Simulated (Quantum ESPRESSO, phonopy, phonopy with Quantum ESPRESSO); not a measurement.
# Grüneisen parameters and expansion of CaF2 (Fm-3m), part 2 of 2

Wanted: mode Grüneisen parameters of CaF2 and a free-energy fit over volumes.

Measurements to reproduce:
- heat capacity C_P per formula unit 68.7 J/mol/K near room temperature (given in “High-Throughput Prediction of Finite-Temperature Properties using the Quasi-Harmonic Approximation”, 2016, arXiv:1603.06924)

Quantum ESPRESSO 7.5; DFT LDA, scalar-relativistic, plane waves, GBRV ultrasoft pseudopotentials.

So far. Step 13 (Self-consistent run, V/V0 0.985): The run ends at a pressure of 1.58 GPa. Step 14 (Zone-centre response): The Born charges sum to zero within 0.0011 e; the rest is removed before use. Acoustic frequencies in this log differ from zero by the error of the sum rule, which ph.x does not impose.

### Step 16. Phonons, V/V0 0.985

This step: DFT LDA, scalar-relativistic, plane waves, GBRV ultrasoft pseudopotentials (phonopy with Quantum ESPRESSO 4.10.0 / 7.5).

The job ended after 2.2 min (8 threads of Arm Neoverse V1, shared host; 15 min of CPU time).

Phonopy, LO-TO term from ph.x's tensors. The phonon branches at the labelled points (cm⁻¹):

| point | branch 1 | branch 2 | branch 3 | branch 4 | branch 5 | branch 6 | branch 7 | branch 8 | branch 9 |
| --- | --- | --- | --- | --- | --- | --- | --- | --- | --- |
| Γ | 0 | 0 | 0 | 290 | 290 | 348 | 348 | 348 | 496 |
| halfway | 120 | 120 | 216 | 260 | 260 | 276 | 359 | 359 | 469 |
| X | 168 | 201 | 201 | 210 | 210 | 341 | 361 | 361 | 413 |
| halfway | 172 | 199 | 216 | 218 | 219 | 332 | 359 | 359 | 408 |
| U | 183 | 192 | 232 | 237 | 256 | 311 | 352 | 355 | 397 |
| jump to K | 183 | 192 | 232 | 237 | 256 | 311 | 352 | 355 | 397 |
| halfway | 132 | 134 | 211 | 258 | 307 | 312 | 327 | 355 | 441 |
| Γ | 0 | 0 | 0 | 290 | 290 | 348 | 348 | 348 | 496 |
| halfway | 107 | 107 | 182 | 292 | 292 | 334 | 334 | 336 | 454 |
| L | 147 | 147 | 288 | 302 | 302 | 314 | 314 | 357 | 358 |
| halfway | 173 | 198 | 228 | 257 | 305 | 312 | 313 | 369 | 378 |
| W | 188 | 199 | 218 | 262 | 262 | 311 | 311 | 384 | 384 |
| halfway | 176 | 207 | 210 | 222 | 238 | 324 | 347 | 367 | 404 |
| X | 168 | 201 | 201 | 210 | 210 | 341 | 361 | 361 | 413 |

No mode is imaginary beyond numerical noise along the path. The highest zone-centre mode (no LO–TO term) moved by +2.5 % for a volume change of -1.5 %.

The time given is that of the 2 pw.x runs on displaced cells behind this step.

### Step 17. Ground state at this cell, V/V0 1.03

This step: DFT LDA, scalar-relativistic, plane waves, GBRV ultrasoft pseudopotentials (Quantum ESPRESSO 7.5).

System of this step: CaF2. Symmetry: Fm-3m, No. 225, cubic system. The conventional cell has a = 5.379 Å, b = 5.379 Å, c = 5.379 Å, α = 90.00°, β = 90.00°, γ = 90.00°. Ca has 8 F at 2.33 Å nearest. F has 4 Ca at 2.33 Å nearest. Farther neighbours and most contacts between anions are not listed.

File scf.in:

```
&control
   calculation = 'scf'
   prefix = 'x'
   outdir = './tmp'
   pseudo_dir = './pseudo'
   tprnfor = .true.
   tstress = .true.
/
&system
   ibrav = 0
   nat = 3
   ntyp = 2
   ecutwfc = 45.0
   ecutrho = 270.0
   occupations = 'fixed'
   nbnd = 14
/
&electrons
   conv_thr = 1.0d-12
   mixing_beta = 0.7
   electron_maxstep = 100
/
ATOMIC_SPECIES
 Ca     40.0780  Ca.upf
 F      18.9984  F.upf
CELL_PARAMETERS angstrom
     0.000000000    2.689398700    2.689398700
     2.689398700    0.000000000    2.689398700
     2.689398700    2.689398700    0.000000000
ATOMIC_POSITIONS crystal
 Ca     0.000000000   0.000000000   0.000000000
 F      0.250000000   0.250000000   0.250000000
 F      0.750000000   0.750000000   0.750000000
K_POINTS automatic
 8 8 8 0 0 0
```

Run with:

```console
OMP_NUM_THREADS=1 mpirun -n 8 pw.x -nk 8 -in scf.in > scf.out
```

It took 2.5 s on 8 MPI ranks.

The run ends at a pressure of -2.82 GPa.

### Step 18. Born charges and dielectric tensor

File ph.in:

```
phonons
&inputph
   prefix = 'x'
   outdir = './tmp'
   fildyn = 'x.dyn'
   tr2_ph = 1.0d-18
   epsil = .true.
/
0.000000000 0.000000000 0.000000000
```

scf.in is that of step 17.

Run with:

```console
OMP_NUM_THREADS=1 mpirun -n 8 ph.x -nk 8 -in ph.in > ph.out
```

Wall time 40 s (8 MPI ranks); 5.3 min of CPU time.

The Born charges sum to zero within 0.0011 e; the rest is removed before use. Acoustic frequencies in this log differ from zero by the error of the sum rule, which ph.x does not impose.

### Step 19. A displaced supercell

System of this step: CaF2. Symmetry: Imm2, No. 44, orthorhombic system. Conventional cell: a = 7.607 Å, b = 10.758 Å, c = 7.607 Å, α = 90.00°, β = 90.00°, γ = 90.00°. Ca has 8 F at 2.31 to 2.35 Å nearest. Nearest to Ca lie 8 F at 2.33 Å. Nearest to F lie 4 Ca at 2.31 to 2.33 Å. Farther neighbours and most contacts between anions are not listed.

File disp-00001.in:

```
&control
   calculation = 'scf'
   prefix = 'x'
   outdir = './tmp'
   pseudo_dir = './pseudo'
   tprnfor = .true.
   disk_io = 'none'
/
&system
   ibrav = 0
   nat = 24
   ntyp = 2
   ecutwfc = 45.0
   ecutrho = 270.0
   occupations = 'fixed'
   nbnd = 98
/
&electrons
   conv_thr = 1.0d-11
   mixing_beta = 0.7
   electron_maxstep = 100
/
ATOMIC_SPECIES
 Ca     40.0780  Ca.upf
 F      18.9984  F.upf
CELL_PARAMETERS angstrom
     0.000000000    5.378797400    5.378797400
     5.378797400    0.000000000    5.378797400
     5.378797400    5.378797400    0.000000000
ATOMIC_POSITIONS crystal
 Ca     0.002629237   0.000000000   0.000000000
 Ca     0.500000000   0.000000000   0.000000000
 Ca     0.000000000   0.500000000   0.000000000
 Ca     0.500000000   0.500000000   0.000000000
 Ca     0.000000000   0.000000000   0.500000000
 Ca     0.500000000   0.000000000   0.500000000
 Ca     0.000000000   0.500000000   0.500000000
 Ca     0.500000000   0.500000000   0.500000000
 F      0.125000000   0.125000000   0.125000000
 F      0.625000000   0.125000000   0.125000000
 F      0.125000000   0.625000000   0.125000000
 F      0.625000000   0.625000000   0.125000000
 F      0.125000000   0.125000000   0.625000000
 F      0.625000000   0.125000000   0.625000000
 F      0.125000000   0.625000000   0.625000000
 F      0.625000000   0.625000000   0.625000000
 F      0.375000000   0.375000000   0.375000000
 F      0.875000000   0.375000000   0.375000000
 F      0.375000000   0.875000000   0.375000000
 F      0.875000000   0.875000000   0.375000000
 F      0.375000000   0.375000000   0.875000000
 F      0.875000000   0.375000000   0.875000000
 F      0.375000000   0.875000000   0.875000000
 F      0.875000000   0.875000000   0.875000000
K_POINTS automatic
 3 3 3 0 0 0
```

Run with:

```console
OMP_NUM_THREADS=1 mpirun -n 4 pw.x -nk 4 -in disp-00001.in > disp-00001.out
```

The job ended after 99 s (4 MPI ranks; 6.6 min of CPU time).

### Step 20. Phonons, V/V0 1.03

This step: DFT LDA, scalar-relativistic, plane waves, GBRV ultrasoft pseudopotentials (phonopy with Quantum ESPRESSO 4.10.0 / 7.5).

It took 2.5 min on 8 threads; 16 min of CPU time.

No mode is imaginary beyond numerical noise along the path. The highest zone-centre mode (no LO–TO term) moved by -4.8 % for a volume change of +3.0 %.

The time given is that of the 2 pw.x runs on displaced cells behind this step.

### Step 21. Ground state at this cell, V/V0 0.97

This step: DFT LDA, scalar-relativistic, plane waves, GBRV ultrasoft pseudopotentials (Quantum ESPRESSO 7.5).

System of this step: CaF2. The structure is cubic, space group Fm-3m (No. 225). The conventional cell has a = 5.272 Å, b = 5.272 Å, c = 5.272 Å, α = 90.00°, β = 90.00°, γ = 90.00°. Ca has 8 F at 2.28 Å nearest. F has 4 Ca at 2.28 Å nearest. Farther neighbours and most contacts between anions are not listed.

scf.in, as its differences from that of step 18:

```diff
@@ -26,5 +26,5 @@
 CELL_PARAMETERS angstrom
-     0.000000000    2.689398700    2.689398700
-     2.689398700    0.000000000    2.689398700
-     2.689398700    2.689398700    0.000000000
+     0.000000000    2.636129212    2.636129212
+     2.636129212    0.000000000    2.636129212
+     2.636129212    2.636129212    0.000000000
 ATOMIC_POSITIONS crystal
```

Run with:

```console
OMP_NUM_THREADS=1 mpirun -n 8 pw.x -nk 8 -in scf.in > scf.out
```

The job ended after 2.5 s (8 MPI ranks; 19 s of CPU time).

The run ends at a pressure of 3.31 GPa.

### Step 22. Born charges and dielectric tensor

ph.in is that of step 18.

scf.in is that of step 21.

Run with:

```console
OMP_NUM_THREADS=1 mpirun -n 8 ph.x -nk 8 -in ph.in > ph.out
```

Wall time 38 s (8 MPI ranks); 5.1 min of CPU time.

The Born charges sum to zero within 0.0011 e; the rest is removed before use. Acoustic frequencies in this log differ from zero by the error of the sum rule, which ph.x does not impose.

### Step 23. Forces on a displaced cell

System of this step: CaF2. It takes space group Imm2 (No. 44, orthorhombic). Conventional cell: a = 7.456 Å, b = 10.545 Å, c = 7.456 Å, α = 90.00°, β = 90.00°, γ = 90.00°. Nearest to Ca lie 8 F at 2.27 to 2.30 Å. Ca has 8 F at 2.28 Å nearest. Nearest to Ca lie 8 F at 2.28 Å. F has 4 Ca at 2.27 to 2.28 Å nearest. Farther neighbours and most contacts between anions are not listed.

disp-00001.in, as its differences from that of step 19:

```diff
@@ -26,7 +26,7 @@
 CELL_PARAMETERS angstrom
-     0.000000000    5.378797400    5.378797400
-     5.378797400    0.000000000    5.378797400
-     5.378797400    5.378797400    0.000000000
+     0.000000000    5.272258425    5.272258425
+     5.272258425    0.000000000    5.272258425
+     5.272258425    5.272258425    0.000000000
 ATOMIC_POSITIONS crystal
- Ca     0.002629237   0.000000000   0.000000000
+ Ca     0.002682368   0.000000000   0.000000000
  Ca     0.500000000   0.000000000   0.000000000
```

Run with:

```console
OMP_NUM_THREADS=1 mpirun -n 4 pw.x -nk 4 -in disp-00001.in > disp-00001.out
```

The job ended after 92 s (4 MPI ranks; 6.1 min of CPU time).

### Step 24. Phonons, V/V0 0.97

This step: DFT LDA, scalar-relativistic, plane waves, GBRV ultrasoft pseudopotentials (phonopy with Quantum ESPRESSO 4.10.0 / 7.5).

Wall time 2.2 min (8 threads).

No mode is imaginary beyond numerical noise along the path. The highest zone-centre mode (no LO–TO term) moved by +5.1 % for a volume change of -3.0 %.

The time given is that of the 2 pw.x runs on displaced cells behind this step.

### Step 25. Ground state at this cell, V/V0 1.05

This step: DFT LDA, scalar-relativistic, plane waves, GBRV ultrasoft pseudopotentials (Quantum ESPRESSO 7.5).

System of this step: CaF2. The structure is cubic, space group Fm-3m (No. 225). Conventional cell: a = 5.413 Å, b = 5.413 Å, c = 5.413 Å, α = 90.00°, β = 90.00°, γ = 90.00°. Nearest to Ca lie 8 F at 2.34 Å. Nearest to F lie 4 Ca at 2.34 Å. Farther neighbours and most contacts between anions are not listed.

scf.in, as its differences from that of step 22:

```diff
@@ -26,5 +26,5 @@
 CELL_PARAMETERS angstrom
-     0.000000000    2.636129212    2.636129212
-     2.636129212    0.000000000    2.636129212
-     2.636129212    2.636129212    0.000000000
+     0.000000000    2.706694344    2.706694344
+     2.706694344    0.000000000    2.706694344
+     2.706694344    2.706694344    0.000000000
 ATOMIC_POSITIONS crystal
```

Run with:

```console
OMP_NUM_THREADS=1 mpirun -n 8 pw.x -nk 8 -in scf.in > scf.out
```

The job ended after 2.6 s (8 MPI ranks).

The run ends at a pressure of -4.44 GPa.

### Step 26. Zone-centre response

ph.in is that of step 22.

scf.in is that of step 25.

Run with:

```console
OMP_NUM_THREADS=1 mpirun -n 8 ph.x -nk 8 -in ph.in > ph.out
```

Run time: 40 s. Hardware: 8 MPI ranks; 5.4 min of CPU time.

ε∞:

```
2.33 0.00 0.00
0.00 2.33 0.00
0.00 0.00 2.33
```

The Born charges sum to zero within 0.0011 e; the rest is removed before use. Acoustic frequencies in this log differ from zero by the error of the sum rule, which ph.x does not impose.

### Step 27. Forces on a displaced cell

System of this step: CaF2. The structure is orthorhombic, space group Imm2 (No. 44). Conventional cell: a = 7.656 Å, b = 10.827 Å, c = 7.656 Å, α = 90.00°, β = 90.00°, γ = 90.00°. Nearest to Ca lie 8 F at 2.33 to 2.36 Å. Ca has 8 F at 2.34 Å nearest. Nearest to Ca lie 8 F at 2.34 Å. F has 4 Ca at 2.33 to 2.34 Å nearest. Farther neighbours and most contacts between anions are not listed.

disp-00001.in, as its differences from that of step 23:

```diff
@@ -26,7 +26,7 @@
 CELL_PARAMETERS angstrom
-     0.000000000    5.272258425    5.272258425
-     5.272258425    0.000000000    5.272258425
-     5.272258425    5.272258425    0.000000000
+     0.000000000    5.413388688    5.413388688
+     5.413388688    0.000000000    5.413388688
+     5.413388688    5.413388688    0.000000000
 ATOMIC_POSITIONS crystal
- Ca     0.002682368   0.000000000   0.000000000
+ Ca     0.002612437   0.000000000   0.000000000
  Ca     0.500000000   0.000000000   0.000000000
```

Run with:

```console
OMP_NUM_THREADS=1 mpirun -n 4 pw.x -nk 4 -in disp-00001.in > disp-00001.out
```

It took 1.8 min on 4 MPI ranks.

### Step 28. Lattice dynamics at this volume, V/V0 1.05

This step: DFT LDA, scalar-relativistic, plane waves, GBRV ultrasoft pseudopotentials (phonopy with Quantum ESPRESSO 4.10.0 / 7.5).

Wall time 2.5 min (8 threads); 17 min of CPU time.

No mode is imaginary beyond numerical noise along the path. The highest zone-centre mode (no LO–TO term) moved by -7.8 % for a volume change of +5.0 %.

The time given is that of the 2 pw.x runs on displaced cells behind this step.

### Step 29. Mode Grüneisen parameters

This step: DFT LDA, scalar-relativistic, plane waves, GBRV ultrasoft pseudopotentials (phonopy 4.10.0).

Numbers from this step:

```yaml
share_of_modes_with_a_negative_grueneisen_parameter: 0
```

Mean Grüneisen, by row:

| T (K) | heat-capacity-weighted mean | root mean square |
| --- | --- | --- |
| 50 | 1.448 | 1.586 |
| 100 | 1.686 | 1.79 |
| 200 | 1.731 | 1.816 |
| 300 | 1.734 | 1.814 |
| 500 | 1.733 | 1.812 |
| 800 | 1.733 | 1.811 |

The mean mode Grueneisen parameter by wavenumber:

| wavenumber (cm⁻¹) | mean mode Grueneisen parameter |
| --- | --- |
| 8 | - |
| 24 | 0.773 |
| 57 | 1.11 |
| 73 | 1.17 |
| 105 | 0.995 |
| 122 | 1.13 |
| 138 | 1.03 |
| 170 | 1.53 |
| 186 | 1.9 |
| 202 | 1.91 |
| 235 | 1.95 |
| 251 | 1.95 |
| 283 | 2.04 |
| 300 | 2.03 |
| 316 | 1.97 |
| 348 | 1.71 |
| 364 | 1.49 |
| 381 | 1.36 |
| 413 | 1.22 |
| 429 | 1.19 |
| 462 | 1.16 |
| 478 | 1.16 |

Volume series, by row:

| V/V0 | V (Å³/atom) | pressure (GPa) | E - E0 (meV/atom) | gap (eV) | zero-point energy (meV/atom) | lowest on the path (cm⁻¹) | highest at Gamma without the LO-TO term (cm⁻¹) |
| --- | --- | --- | --- | --- | --- | --- | --- |
| 0.97 | 12.21 | 3.308 | 3.928 | 7.546 | 52.9 | 0 | 356.4 |
| 0.985 | 12.4 | 1.58 | 0.976 | 7.45 | 51.55 | 0 | 347.7 |
| 1 | 12.59 | -0.009 | 0 | 7.356 | 50.22 | 0 | 339.2 |
| 1.015 | 12.78 | -1.471 | 0.848 | 7.264 | 48.93 | 0 | 331 |
| 1.03 | 12.97 | -2.816 | 3.315 | 7.175 | 47.65 | 0 | 323 |
| 1.05 | 13.22 | -4.443 | 8.949 | 7.06 | 46 | 0 | 312.7 |

The optical frequency at Gamma without the LO-TO term by V/V0:

| V/V0 | mode 4 (cm⁻¹) | mode 7 (cm⁻¹) |
| --- | --- | --- |
| 0.9700 | 301 | 356 |
| 0.9850 | 290 | 348 |
| 1.0000 | 279 | 339 |
| 1.0150 | 268 | 331 |
| 1.0300 | 258 | 323 |
| 1.0500 | 244 | 313 |

Grüneisen at points, by row:

| point | branch | frequency (cm⁻¹) | mode Grüneisen parameter |
| --- | --- | --- | --- |
| Γ | 4 | 278.9 | 2.57 |
| Γ | 6 | 339.2 | 1.64 |
| Γ | 9 | 487.4 | 1.15 |
| X | 1 | 159.6 | 3.51 |
| X | 2 | 198.2 | 1.07 |
| X | 4 | 202.1 | 2.71 |
| X | 6 | 334.8 | 1.23 |
| X | 7 | 350.8 | 1.96 |
| X | 9 | 405.3 | 1.28 |
| U | 1 | 174.4 | 3.12 |
| U | 2 | 189.1 | 0.96 |
| U | 3 | 223.6 | 2.38 |
| U | 4 | 230.8 | 1.9 |
| U | 5 | 250.7 | 1.45 |
| U | 6 | 303.3 | 1.6 |
| U | 7 | 340.9 | 2.07 |
| U | 8 | 345.9 | 1.61 |
| U | 9 | 388.7 | 1.37 |
| K | 1 | 174.4 | 3.12 |
| K | 2 | 189.1 | 0.96 |
| K | 3 | 223.6 | 2.38 |
| K | 4 | 230.8 | 1.9 |
| K | 5 | 250.7 | 1.45 |
| K | 6 | 303.3 | 1.6 |
| K | 7 | 340.9 | 2.07 |
| K | 8 | 345.9 | 1.61 |
| K | 9 | 388.7 | 1.37 |
| L | 1 | 146.3 | 0.49 |
| L | 3 | 276.2 | 2.71 |
| L | 4 | 294.1 | 1.82 |
| L | 6 | 302.5 | 2.47 |
| L | 8 | 349.7 | 1.4 |
| L | 9 | 354.5 | 0.6 |
| W | 1 | 179.8 | 3.1 |
| W | 2 | 191 | 2.8 |
| W | 3 | 213.7 | 1.5 |
| W | 4 | 259.3 | 0.69 |
| W | 6 | 300.2 | 2.44 |
| W | 8 | 374.2 | 1.65 |
| W | 9 | 376.2 | 1.37 |

### Step 30. Quasi-harmonic fit by phonopy

This step gave:

* volume expansion coefficient at 300 K: 56.24 1e-6/K
* isothermal bulk modulus at 300 K: 90.76 GPa
* C_P at 300 K: 22.43 J/mol-atom/K
* Grüneisen parameter at 300 K: 1.816

The energy (each curve on its own zero) by volume; values in meV/atom:

| volume (Å³/atom) | static | F at 0 K | F at 300 K | F at 900 K |
| --- | --- | --- | --- | --- |
| 12.213 | 3.93 | 7.29 | 9.83 | 19.6 |
| 12.402 | 0.98 | 2.98 | 4.59 | 10.7 |
| 12.590 | 0 | 0.68 | 1.31 | 3.58 |
| 12.779 | 0.85 | 0.23 | -0.15 | -1.76 |
| 12.968 | 3.32 | 1.42 | -0.03 | -5.61 |
| 13.220 | 8.95 | 5.41 | 2.46 | -8.48 |

Phonopy-qha, vinet fit of F(V) at each temperature; no electronic free energy. Qha vinet, by row:

| T (K) | fitted volume (Å³/atom) | alpha_V (1e-6/K) | B_T (GPa) | C_P (J/mol-atom/K) | Grueneisen |
| --- | --- | --- | --- | --- | --- |
| 75 | 12.74 | 12.73 | 97.54 | 5.442 | 1.725 |
| 100 | 12.74 | 21.75 | 97.08 | 9.228 | 1.744 |
| 125 | 12.75 | 29.86 | 96.47 | 12.54 | 1.766 |
| 150 | 12.76 | 36.45 | 95.76 | 15.18 | 1.78 |
| 175 | 12.78 | 41.67 | 95 | 17.22 | 1.789 |
| 200 | 12.79 | 45.8 | 94.2 | 18.8 | 1.796 |
| 225 | 12.8 | 49.14 | 93.36 | 20.03 | 1.802 |
| 250 | 12.82 | 51.89 | 92.51 | 21 | 1.807 |
| 275 | 12.84 | 54.22 | 91.64 | 21.79 | 1.812 |
| 300 | 12.86 | 56.24 | 90.76 | 22.43 | 1.816 |
| 325 | 12.87 | 58.02 | 89.87 | 22.97 | 1.821 |
| 350 | 12.89 | 59.64 | 88.97 | 23.43 | 1.827 |
| 375 | 12.91 | 61.13 | 88.06 | 23.82 | 1.832 |
| 400 | 12.93 | 62.53 | 87.15 | 24.17 | 1.837 |
| 425 | 12.95 | 63.86 | 86.23 | 24.48 | 1.843 |
| 450 | 12.97 | 65.14 | 85.3 | 24.77 | 1.848 |
| 475 | 12.99 | 66.38 | 84.36 | 25.02 | 1.854 |
| 500 | 13.02 | 67.6 | 83.42 | 25.27 | 1.86 |
| 525 | 13.04 | 68.8 | 82.47 | 25.49 | 1.866 |
| 550 | 13.06 | 70 | 81.52 | 25.71 | 1.872 |
| 575 | 13.08 | 71.2 | 80.56 | 25.92 | 1.879 |

Volume expansion coefficient, phonopy-qha, Vinet against temperature:

| temperature (K) | volume expansion coefficient, phonopy-qha, Vinet (1e-6/K) |
| --- | --- |
| 75 | 12.7 |
| 100 | 21.8 |
| 125 | 29.9 |
| 150 | 36.5 |
| 175 | 41.7 |
| 200 | 45.8 |
| 225 | 49.1 |
| 250 | 51.9 |
| 275 | 54.2 |
| 300 | 56.2 |
| 325 | 58.0 |
| 350 | 59.6 |
| 375 | 61.1 |
| 400 | 62.5 |
| 425 | 63.9 |
| 450 | 65.1 |
| 475 | 66.4 |
| 500 | 67.6 |
| 525 | 68.8 |
| 550 | 70 |
| 575 | 71.2 |

The fit gives a volume expansion of 56.2 × 10⁻⁶/K at 300 K.

### Step 31. Outcome

| Item | Value |
| --- | --- |
| volume expansion coefficient at 300 K | 56.24 1e-6/K |
| isothermal bulk modulus at 300 K | 90.76 GPa |
| C_P at 300 K | 22.43 J/mol-atom/K |
| Grüneisen parameter at 300 K | 1.816 |
| mean mode Grüneisen parameter at 300 K | 1.73 |

**Reading.** Near room temperature CaF2 expands by 56.2 × 10⁻⁶/K in volume by LDA, with C_P = 22.4 J/(mol K) per mole of atoms and B_T = 90.8 GPa. The q-mesh is coarse, and the expansion can converge slowly with it. The table stops at 575 K because beyond it the fitted volume comes within 1 % of the largest computed cell, where the fit loses its support. C_P at room temperature is 90 % of the classical 3R an atom, so the stiffest modes are still partly frozen out. A measured heat capacity per formula unit near room temperature is 68.7 J/mol/K (arXiv:1603.06924); the calculated 67.3 J/mol/K differs by -2 %. The heat-capacity-weighted Grüneisen parameter goes from 1.45 at 50 K to 1.73 at 800 K. Weighting γ by the density of states and each mode's heat capacity at 300 K, modes below 160 cm⁻¹ give about 7 % of the sum of γC that drives the expansion, those up to 330 cm⁻¹ 72 % and the rest 22 %. Among the labelled points γ is largest for branch 1 at X (160 cm⁻¹, 3.5) and smallest for branch 1 at L (146 cm⁻¹, 0.49). The supercell is small: only its own wavevectors are exact, and branches between them are interpolated and can be misplaced.

[Logs are printed without paths, hosts, clocks, repeated set-up lines and the standing remarks that a program may print on its own settings, such as how far it seeks lower states.]

[Hosts, paths, dates, database ids (printed as entryN), source tags and the programs' standing remarks are cut or masked in the printed files.]

[A step with changed settings may run another functional than the one named; its input shows which.]

[Of the runs on displaced cells, only some may be shown.]
